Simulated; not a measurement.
# Si3NiP4 (I-42m): a band-gap study from LDA to G0W0 at the band limit, part 2 of 2

Aim: a best estimate of the quasiparticle gap of Si3NiP4 (I-42m), with each correction and its cost laid out.

Density functionals, hybrids, G0W0, plane waves, PAW. Known limits of the many-body steps: not at the basis limit; no spin polarisation; d states lean on the start; coarse k mesh.

So far. Step 8 (G0W0, 4×4×4 mesh, 1091 empty bands, screening to 230 eV): Against the run with 4×4×4 mesh, 507 empty bands, screening to 138 eV, the gap moves by +0.03 eV. Step 9 (G0W0@HSE06, 4×4×4 mesh, 1091 empty bands, screening to …): Against the run with 4×4×4 mesh, 1091 empty bands, screening to 230 eV on LDA, the gap moves by +0.09 eV, while the start moved by +0.64 eV.

In doubt: one-shot GW on d or f shells is unsure (steps 6, 7, 8, 9, 10, 11, 12), so the values of those runs are not to be relied on; masses and optical values from hybrid runs of this build are listed as unsure (steps 9, 12), which bears on the screening that GW takes from such a start.

## (10) G0W0@LDA, 4×4×4 mesh, 1091 empty bands, screening to 230 eV, plasmon pole

A plasmon pole stands in for the full frequency dependence of the screening; this run shows what that costs in accuracy.

This step: G0W0 on LDA, plane waves, PAW.

The input, input.yaml:

```yaml
crystal:
  lattice:
    - [-2.5799, 2.5799, 5.175]
    - [2.5799, -2.5799, 5.175]
    - [2.5799, 2.5799, -5.175]
  atoms:
    - { symbol: Si, position: [0.5, 0.5, 0.0] }
    - { symbol: Si, position: [0.25, 0.75, 0.5] }
    - { symbol: Si, position: [0.75, 0.25, 0.5] }
    - { symbol: Ni, position: [0.0, 0.0, 0.0] }
    - { symbol: P, position: [0.6386, 0.1242, 0.0] }
    - { symbol: P, position: [0.8758, 0.8758, 0.5144] }
    - { symbol: P, position: [0.1242, 0.6386, 0.0] }
    - { symbol: P, position: [0.3614, 0.3614, 0.4856] }
kpoints:
  mp_grid: { grid: [4, 4, 4] }
hamiltonian:
  xc: lda
scf:
  occupations: { method: fixed }
gw:
  n_empty_bands: 1091
  ecut_chi: 230.0
  qp_bands: [v2, c2]
  qp_kpoints: band_edges
  screening: { model: godby_needs }
```

On the command line:

```sh
$ dft run input.yaml --threads 3 --pin off --max-ram 92160MiB --backend cuda --events-out ev --progress --plain --runs-dir out --devices 1 --max-vram 13GiB
```

It took 2.4 min on 1 × NVIDIA H100 80GB HBM3 (shared by 6 runs) with 3 threads of AMD EPYC 7R13 (Zen 3), shared host; peak memory 9.1 GiB.

This step gave:

| Property | Result |
| --- | --- |
| bands summed | 1116 |
| plasmon-pole fit frequency | 22.37 eV |
| RPA ε∞ on this mesh (eigenvalues) | 18.86, 18.86, 20.52 |
| plane waves in the screening matrix | 1065 |
| G0W0 gap on the mesh | 0.4006 eV |
| k of the valence top | 0, 0, 0 |
| k of the conduction bottom | -0.5, -0.5, -0.5 |
| starting gap on the mesh | 0.2940 eV |
| least direct G0W0 gap on the computed points | 0.7971 eV |

Against the run with 4×4×4 mesh, 1091 empty bands, screening to 230 eV, the gap moves by −0.09 eV.

## (11) G0W0@LDA, 4×4×4 mesh, 1617 empty bands, screening to 299 eV, hard PAW files

Other atomic data (hard PAW) test the pseudisation: the cutoff goes from 420 to 920 eV, with the same valence electrons. Bands and screening cutoff change too, so the step is no clean test of the files.

Edit input.yaml of step 10 so:

```diff
@@ -18,2 +18,3 @@
   xc: lda
+  pseudopotentials: { kind: paw, source: dft }
 scf:
@@ -21,6 +22,6 @@
 gw:
-  n_empty_bands: 1091
-  ecut_chi: 230.0
+  n_empty_bands: 1617
+  ecut_chi: 299.0
   qp_bands: [v2, c2]
   qp_kpoints: band_edges
-  screening: { model: godby_needs }
+  screening: { model: contour_deformation }
```

Run time: 5.8 min. Hardware: 1 × NVIDIA H100 80GB HBM3 (shared by 6 runs) with 3 threads; peak memory 10 GiB.

Numbers from this step:

```yaml
bands_summed: 1642
rpa_eps_infinity_on_this_mesh_eigenvalues: 18.84, 18.84, 20.50
plane_waves_in_the_screening_matrix: 1599
g0w0_gap_on_the_mesh: 0.5613 eV
k_of_the_valence_top: 0, 0, 0
k_of_the_conduction_bottom: -0.5, -0.5, -0.5
starting_gap_on_the_mesh: 0.2940 eV
least_direct_g0w0_gap_on_the_computed_points: 0.8003 eV
```

Against the run with 4×4×4 mesh, 1091 empty bands, screening to 230 eV, the gap moves by +0.07 eV.

## (12) G0W0@PBE0, 4×4×4 mesh, 1091 empty bands, screening to 230 eV

This step: G0W0 on PBE0, plane waves, PAW.

Edit input.yaml of step 11 so:

```diff
@@ -17,4 +17,3 @@
 hamiltonian:
-  xc: lda
-  pseudopotentials: { kind: paw, source: dft }
+  xc: pbe0
 scf:
@@ -22,4 +21,4 @@
 gw:
-  n_empty_bands: 1617
-  ecut_chi: 299.0
+  n_empty_bands: 1091
+  ecut_chi: 230.0
   qp_bands: [v2, c2]
```

Run time: 6.8 min. Hardware: 1 × NVIDIA H100 80GB HBM3 (shared by 6 runs) with 3 threads; peak memory 4.5 GiB; 9.6 min of CPU time.

Numbers from this step:

- bands summed: 1116
- RPA ε∞ on this mesh (eigenvalues): 9.748, 9.748, 10.31
- plane waves in the screening matrix: 1065
- G0W0 gap on the mesh: 0.7531 eV
- k of the valence top: 0, 0, 0
- k of the conduction bottom: -0.5, -0.5, -0.5
- starting gap on the mesh: 1.589 eV
- least direct G0W0 gap on the computed points: 1.063 eV

Against the run with 4×4×4 mesh, 1091 empty bands, screening to 230 eV on HSE06, the gap moves by +0.17 eV, while the start moved by +0.66 eV.

## (13) The ladder

Times are wall times on 1 × NVIDIA H100 80GB HBM3 (shared by 6 runs) with 3 threads of AMD EPYC 7R13 (Zen 3), shared host, good to a factor of about two. G0W0 rows are gaps on the mesh, lowered by the amount that the mesh misses the start's edges, a rough step that assumes the same correction there.

```
                                    level  gap (eV)  least direct gap (eV)     time
                                      LDA      0.29                   0.50    8.3 s
                                    HSE06      0.93                   1.02     32 s
                                     PBE0      1.59                   1.66     32 s
               G0W0@LDA (179 empty bands)      0.44                      -     19 s
               G0W0@LDA (507 empty bands)      0.47                      -     41 s
              G0W0@LDA (1091 empty bands)      0.49                      -  3.1 min
            G0W0@HSE06 (1091 empty bands)      0.58                      -  3.8 min
G0W0@LDA (1091 empty bands, plasmon pole)      0.40                      -  2.4 min
    G0W0@LDA (1617 empty bands, hard PAW)      0.56                      -  5.8 min
             G0W0@PBE0 (1091 empty bands)      0.75                      -  6.8 min
```

## (14) Adding up the best estimate

```
                                                                   term      eV  running total (eV)
                                             G0W0 on the mesh, top rung   0.495               0.495
to the limit, by a line in one over the bands through the two top rungs  +0.025               0.520
```

Changes that are not added in, each against a run with equal bands and cutoff:

```
                                 change     eV
                            start HSE06  +0.09
plasmon pole in place of full frequency  −0.09
                             start PBE0  +0.26
```

## (15) Summary of results

- LDA gap: 0.29 eV, indirect
- HSE06: 0.93 eV
- PBE0: 1.59 eV
- G0W0, top rung on the mesh: 0.50 eV
- best estimate, G0W0@LDA: 0.52 eV
- GW settings of the top rung: 4×4×4 mesh, 1091 empty bands, screening to 230 eV
- known limits: one-shot GW, static lattice; one k mesh, untested; no spin polarisation; d states lean on the start; coarse k mesh

**Reading.** The best estimate for G0W0@LDA is 0.52 eV, indirect by LDA, against 0.29 eV at the start. The pair of rungs below gives a limit −0.04 eV away. On hard PAW files with 1642 bands the gap on the mesh is 0.56 eV, against a limit of 0.52 eV on default PAW files, so the softer files leave the limit too low. Of the changes left open the largest, +0.26 eV, comes from starting at PBE0. Among the functionals LDA comes nearest: −0.23 eV from the estimate. That ranking leans on the start chosen for G0W0. The RPA ε∞ on the GW mesh averages 19.4 against 18.7 from perturbation theory, which takes a denser mesh of its own and holds the xc response as well. All runs took 25 min, 90 % of it in G0W0. The 4×4×4 mesh is coarse for this cell (its supercell is 25 Å along the shortest edge). The RPA ε∞ on it, from the LDA start, is 18.86 and 20.52; such meshes misread the long-range screening, most where the gap is narrow. The runs have no spin polarisation. For a closed low-spin shell that is the natural state; where a d or f shell is open it is a constraint, and the gap is then not the crystal's own. With d states at the gap, one-shot GW leans hard on its start.

[Paths, hosts, dates, memory and timing lines, banners, echoed tables and standing remarks are left out of the program output.]

[Logs are printed without paths, hosts, clocks, repeated set-up lines and the standing remarks that a program may print on its own settings, such as how far it seeks lower states.]

[Runs of the session that timed out or met a known fault of the program may be left out.]

[Cells called generated may have been cut or substituted from an entry of the Crystallography Open Database or the Materials Project.]

[Hosts, paths, dates, database ids (printed as entryN), source tags and the programs' standing remarks are cut or masked in the printed files.]
